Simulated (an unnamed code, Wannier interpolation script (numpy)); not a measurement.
# TiOs: Hall response under strain, part 2 of 2

How sensitive is the Hall response of TiOs to the lattice?

unnamed code; PBE, plane waves, spinors with spin–orbit coupling; Wannier interpolation.

So far, spin Hall conductivity: step 4 (sums over the zone) -38; step 7 (Berry-phase sums) -33.

**8. Self-consistent run, the unnamed code**

Level of this step: PBE plane-wave DFT on spinors with spin-orbit coupling, PAW potentials (unnamed code).

The cell is changed (volume strain +0.060, counted from the unstrained cell), and the chain is run anew.

The cell differs from the one that the last finished run ended in (a 3.110 → 3.140 Å, b 3.110 → 3.140 Å, c 3.110 → 3.140 Å).

input.yaml reads:

```yaml
crystal:
  lattice:
    - [3.14040749, 0.0, 0.0]
    - [0.0, 3.14040749, 0.0]
    - [0.0, 0.0, 3.14040749]
  atoms:
    - { symbol: Ti, position: [0.5, 0.5, 0.5] }
    - { symbol: Os, position: [0.0, 0.0, 0.0] }
kpoints:
  mp_grid: { grid: [7, 7, 7] }
  band_path:
    path:
      - [0.0, 0.0, 0.0]
      - [0.0, 0.5, 0.0]
      - [0.5, 0.5, 0.0]
      - [0.0, 0.0, 0.0]
      - [0.5, 0.5, 0.5]
      - [0.0, 0.5, 0.0]
    npoints: 15
scf:
  occupations: { method: fermi_dirac, width: 0.05 }
  n_extra_bands: 26
  max_iter: 120
hamiltonian:
  xc: pbe
magnetization:
  noncollinear: true
  spin_orbit: true
output:
  write_bands: true
  eigenvalues: true
checkpoint:
  write: ck
```

Started as:

```sh
dft run input.yaml --threads 4 --pin off --max-ram 9216MiB --backend cpu --events-out ev --progress --plain --runs-dir out
```

Numbers of over 12 decimals in the logs are rounded to 6 here.

The program printed:

```text
[...]
Crystal: 2 atoms, lattice volume = 30.971 Å³
Basis set: ecut = 420 eV, 619 PW (Γ)
Bands: 54, of which v1, the nominal top of the filled ones, is band 28 counted from 1 (27 counted from 0)
Symmetry: 48 space group operations + 48 with time reversal
[...]
k-points: 20 of 343
Projection manifold: j_resolved (fully-relativistic pseudo-atomic orbitals)
[...]
k-point 0: bands = [... 24 lower, 17.6076, 17.6076, 18.0852, 18.0852, 20.7627, 20.7627, 20.7627, 20.7627, ... 22 higher]
  k-point 1: bands = [... 24 lower, 17.6553, 17.6553, 18.1202, 18.1202, 20.3785, 20.3785, 20.8780, 20.8780, ... 22 higher]
  k-point 2: bands = [... 24 lower, 17.6487, 17.6487, 18.4120, 18.4120, 19.4406, 19.4406, 20.3006, 20.3006, ... 22 higher]
  k-point 19: bands = [... 24 lower, 17.4895, 17.4895, 17.6168, 17.6168, 20.2987, 20.2987, 20.3586, 20.3586, ... 22 higher]
[key lines of the parts left out:]
SCF converged after 8 iterations
Magnetization: |M| = 0.0000 μB,  M = (+0.0000, +0.0000, +0.0000) μB
Free energy (F): -13914.916207 eV
Fermi energy:    19.049544 eV
```

Wall time 2.8 s (4 threads of Intel Xeon 6975P-C (Granite Rapids), shared host); peak memory 0.55 GiB.

Read from the output:

```
Fermi energy : 19.05 eV
```

The run, held to time reversal, converged; its Fermi energy lies at 19.05 eV on this program's zero.

**9. Overlaps and projections**

The Wannier step is made anew for this run.

Trial orbitals: Ti 4s, Ti 4p, Ti 3d, Os 6s, Os 6p and Os 5d (36 spinor functions). The windows are counted from the Fermi energy of the run before: outer to 40.0 eV above it, frozen to 3.0 eV.

input.yaml, the sections that differ from step 8:

```yaml
kpoints:
  mp_grid: { grid: [7, 7, 7] }
checkpoint:
  read: ck
output:
  wannier:
    kmesh: [5, 5, 5]
    projections:
      - { species: Ti, l: s, shell: 4 }
      - { species: Ti, l: p, shell: 4 }
      - { species: Ti, l: d, shell: 3 }
      - { species: Os, l: s, shell: 6 }
      - { species: Os, l: p, shell: 6 }
      - { species: Os, l: d, shell: 5 }
    seedname: w
    disentanglement: { window: [10.63, 59.09], frozen_window: [10.63, 22.05] }
# crystal, scf, hamiltonian, magnetization: as in step 8
```

The program printed:

```text
[...]
Crystal: 2 atoms, lattice volume = 30.971 Å³
Basis set: ecut = 420 eV, 619 PW (Γ)
Bands: 54, of which v1, the nominal top of the filled ones, is band 28 counted from 1 (27 counted from 0)
Symmetry: 48 space group operations + 48 with time reversal
[...]
k-points: 20 of 343
Projection manifold: j_resolved (fully-relativistic pseudo-atomic orbitals)
[...]
k-point 0: bands = [... 24 lower, 17.6076, 17.6076, 18.0852, 18.0852, 20.7627, 20.7627, 20.7627, 20.7627, ... 22 higher]
  k-point 1: bands = [... 24 lower, 17.6553, 17.6553, 18.1202, 18.1202, 20.3785, 20.3785, 20.8780, 20.8780, ... 22 higher]
  k-point 2: bands = [... 24 lower, 17.6487, 17.6487, 18.4120, 18.4120, 19.4406, 19.4406, 20.3006, 20.3006, ... 22 higher]
  k-point 19: bands = [... 24 lower, 17.4895, 17.4895, 17.6168, 17.6168, 20.2987, 20.2987, 20.3586, 20.3586, ... 22 higher]
[key lines of the parts left out:]
SCF converged after 3 iterations
Magnetization: |M| = 0.0000 μB,  M = (+0.0000, +0.0000, +0.0000) μB
Free energy (F): -13914.916207 eV
Fermi energy:    19.049543 eV
```

The job ended after 5.6 s (4 threads; peak memory 0.76 GiB; 13 s of CPU time).

The run warns that some states missed the solver's threshold; the test on the path below shows whether that reached the model.

The run wrote the overlaps, projections and energies for the next step.

**10. Interpolation on dense meshes**

The script again builds its own model from the overlaps and sums it.

berry.in reads:

```
seed = w
model = projections
fermi_energy = 19.04954
temperature = 300
threads = 4
electrons = 12
meshes = 25 25 25  55 55 55  80 80 80
reduce_mesh = true
outer_window = 10.63 58.37
frozen_window = 10.63 22.05
subspace_iterations = 15
spread_steps = 150
start = atomic
broadening = 0.1
bands_file = bands.tsv
path = 0 0 0  0 0.5 0  0.5 0.5 0  0 0 0  0.5 0.5 0.5  0 0.5 0
check_window = 1.5
```

Started as:

```sh
python berry.py berry.in
```

The program printed:

```text
Wannier interpolation of Berry-phase quantities

 bands 84, functions 36, k-points 125 (5 5 5), neighbours 6
 states in the outer window: 64 to 66; frozen: 16 to 22
 subspace: Omega_I = 30.3951 A^2 after 15 iterations; least singular value of the projections 5.85e-02; spread descent 150 steps; share on the trial orbitals 0.9886
 total spread 36.9584 A^2
   n      centre (A)                     spread (A^2)
   1    1.5699    2.3170    1.5701     1.1533
   2    1.5714    0.8233    1.5704     1.1527
   3    1.5702    1.5704    2.3171     1.1523
   4    1.5703    1.5701    0.8233     1.1520
   5    2.3170    1.5706    1.5702     1.1525
   6    0.8234    1.5689    1.5702     1.1525
[...]
sums are averaged over 96 operations of the point group (48 with time reversal)
 Fermi level of the model for 12 electrons at 300 K: 19.0272 eV (-22 meV from the typed one)

 bands on the path within 1.5 eV of the Fermi level: miss against the run's own, r.m.s. 16.0 meV, largest 139 meV (962 levels)
 model ready after 25 s

 anomalous Hall conductivity at the Fermi level (S/cm)
   mesh            T = 0: yz          zx          xy    |  T: yz          zx          xy       seconds   points summed
   25   25   25          0.0         0.0         0.0  |         0.0         0.0         0.0      11.4     15625
   55   55   55          0.0         0.0         0.0  |         0.0         0.0         0.0       6.0      7000
   80   80   80          0.0         0.0         0.0  |         0.0         0.0         0.0      13.3     20625
 mesh 25 25 25: spin Hall z:xy x:yz y:zx     -28.5     -28.5     -28.5; orbital    3837.8    3837.8    3837.8; Nernst   0.000   0.000   0.000
 mesh 55 55 55: spin Hall z:xy x:yz y:zx     -28.1     -28.1     -28.1; orbital    3843.6    3843.6    3843.6; Nernst   0.000   0.000   0.000
 mesh 80 80 80: spin Hall z:xy x:yz y:zx     -27.7     -27.7     -27.7; orbital    3844.0    3844.0    3844.0; Nernst   0.000   0.000   0.000
 largest part removed by the averaging on the shifted mesh 25 25 25 (noise of model and mesh): ahc 1, shc 3, ohc 6

 at the Fermi level, T = 300 K: states below 12.000, density of states 0.384 /eV a cell
[...]
plasma energies xx yy zz (eV):    3.753    3.753    3.753
[...]
spin Hall conductivity ((hbar/e) S/cm); rows current, columns field
   x         0.0        0.0        0.0
             0.0        0.0      -27.7
             0.0       27.7        0.0
   y         0.0        0.0       27.7
             0.0        0.0        0.0
           -27.7        0.0        0.0
   z         0.0      -27.7        0.0
            27.7        0.0        0.0
             0.0        0.0        0.0
 orbital (atom-centred) Hall conductivity ((hbar/e) S/cm); rows current, columns field
   x         0.0        0.0        0.0
             0.0        0.0     3844.0
             0.0    -3844.0        0.0
   y         0.0        0.0    -3844.0
             0.0        0.0        0.0
          3844.0        0.0        0.0
   z         0.0     3844.0        0.0
         -3844.0        0.0        0.0
             0.0        0.0        0.0
[...]
done after 56 s
```

Elapsed: 56 s, on 4 threads; peak memory 0.57 GiB; 2.5 min of CPU time.

Counting electrons on the dense mesh moves the Fermi energy by -22 meV from the typed one; the mesh and smearing of the self-consistent run and the miss of the model all enter. All sums of the script use the moved value.

The model follows the run's bands within 1.5 eV of the Fermi energy to 16 meV r.m.s. and 139 meV at worst, inside the 50 and 400 meV that were set as limits.

On the meshes from coarse to fine the spin Hall component z:xy at 300 K reads -28, -28 and -28 (hbar/e) S/cm. The value is small.

**11. Side by side**

```tsv
run	spin Hall conductivity ((hbar/e) S/cm)	miss along the path near the Fermi energy, r.m.s. (eV)	core-minutes
unstrained	-38	0.0269	4.0
volume strain +0.030	-33	0.0141	4.5
volume strain +0.060	-28	0.0160	4.3
```

The runs together, line z:xy. Table of spin Hall conductivity, z:xy by shift of the Fermi energy, zero at the neutral filling; values in (hbar/e) S/cm:

```tsv
shift of the Fermi energy (eV)	unstrained	volume strain +0.030	volume strain +0.060
-1.50	702	995	1047
-1.40	374	600	844
-1.35	252	396	598
-1.25	116	167	255
-1.20	75.2	107	167
-1.10	13.7	26.3	63.5
-1.00	-6.5	-25.5	-2.6
-0.95	-3.3	-32.7	-22.1
-0.85	5.2	-20.9	-21.1
-0.75	23.4	-2.7	-0.8
-0.70	35.2	8.5	11.8
-0.60	63.1	30.9	31
-0.55	81.4	45.2	40.3
-0.45	96.7	82.5	74.7
-0.35	54.9	69.8	80.1
-0.30	30.7	48	60
-0.20	-8.9	3.6	14.3
-0.10	-27.3	-21.6	-15.1
-0.05	-33	-28	-22.4
0.00	-38.5	-32.8	-27.7
0.05	-42.9	-36.5	-32
0.10	-46	-39.1	-34.6
0.20	-49.5	-39.9	-34.9
0.30	-46.7	-33	-26.5
0.35	-41.6	-26.2	-19.4
0.45	-19.8	-6.1	1.6
0.55	-1.1	13.5	20.9
0.60	-8.5	5.1	11.8
0.70	14.9	-11.5	15.4
0.75	68.5	19.2	63.5
0.85	195	152	209
0.95	251	275	306
1.00	264	318	351
1.10	346	431	442
1.20	355	439	421
1.25	312	394	384
1.35	162	263	225
1.40	126	190	207
1.50	171	211	401
```

The three components z:xy, x:yz and y:zx, in (ħ/e) S/cm:

```tsv
run	z:xy	x:yz	y:zx
unstrained	-38	-38	-38
volume strain +0.030	-33	-33	-33
volume strain +0.060	-28	-28	-28
```

**12. Outcome**

```
spin Hall conductivity z:xy, unstrained           : -38 (hbar/e) S/cm
spin Hall conductivity z:xy, volume strain +0.030 : -33 (hbar/e) S/cm
spin Hall conductivity z:xy, volume strain +0.060 : -28 (hbar/e) S/cm
```

The three components, equal by symmetry, span -38 to -28 (ħ/e) S/cm over the 3 runs whose values stand. Atoms moved with the cell and were not relaxed. The key l_leaves_out is set in some of the runs alone, so the orbital Hall values in their logs rest on different operators. Some of the Wannier steps also ran the program's own minimisation, which adds to their cost and isn't used in the sums. Only the intrinsic part is computed; wherever there are carriers, scattering adds side-jump and skew parts of either sign.

[Logs and program files are shortened in this print: banners, set-up blocks, solver, clock and traceback lines can be left out without a mark of their own.]

[Logs are printed without paths, hosts, clocks, repeated set-up lines and the standing remarks that a program may print on its own settings, such as how far it seeks lower states.]

[Hosts, paths, dates, database ids (printed as entryN), source tags and the programs' standing remarks are cut or masked in the printed files.]

[Where a cell is said to come from a database of computed structures, the database is the Materials Project.]

[Lattice constants of own cells that a recipe calls measured were typed without a cited source.]
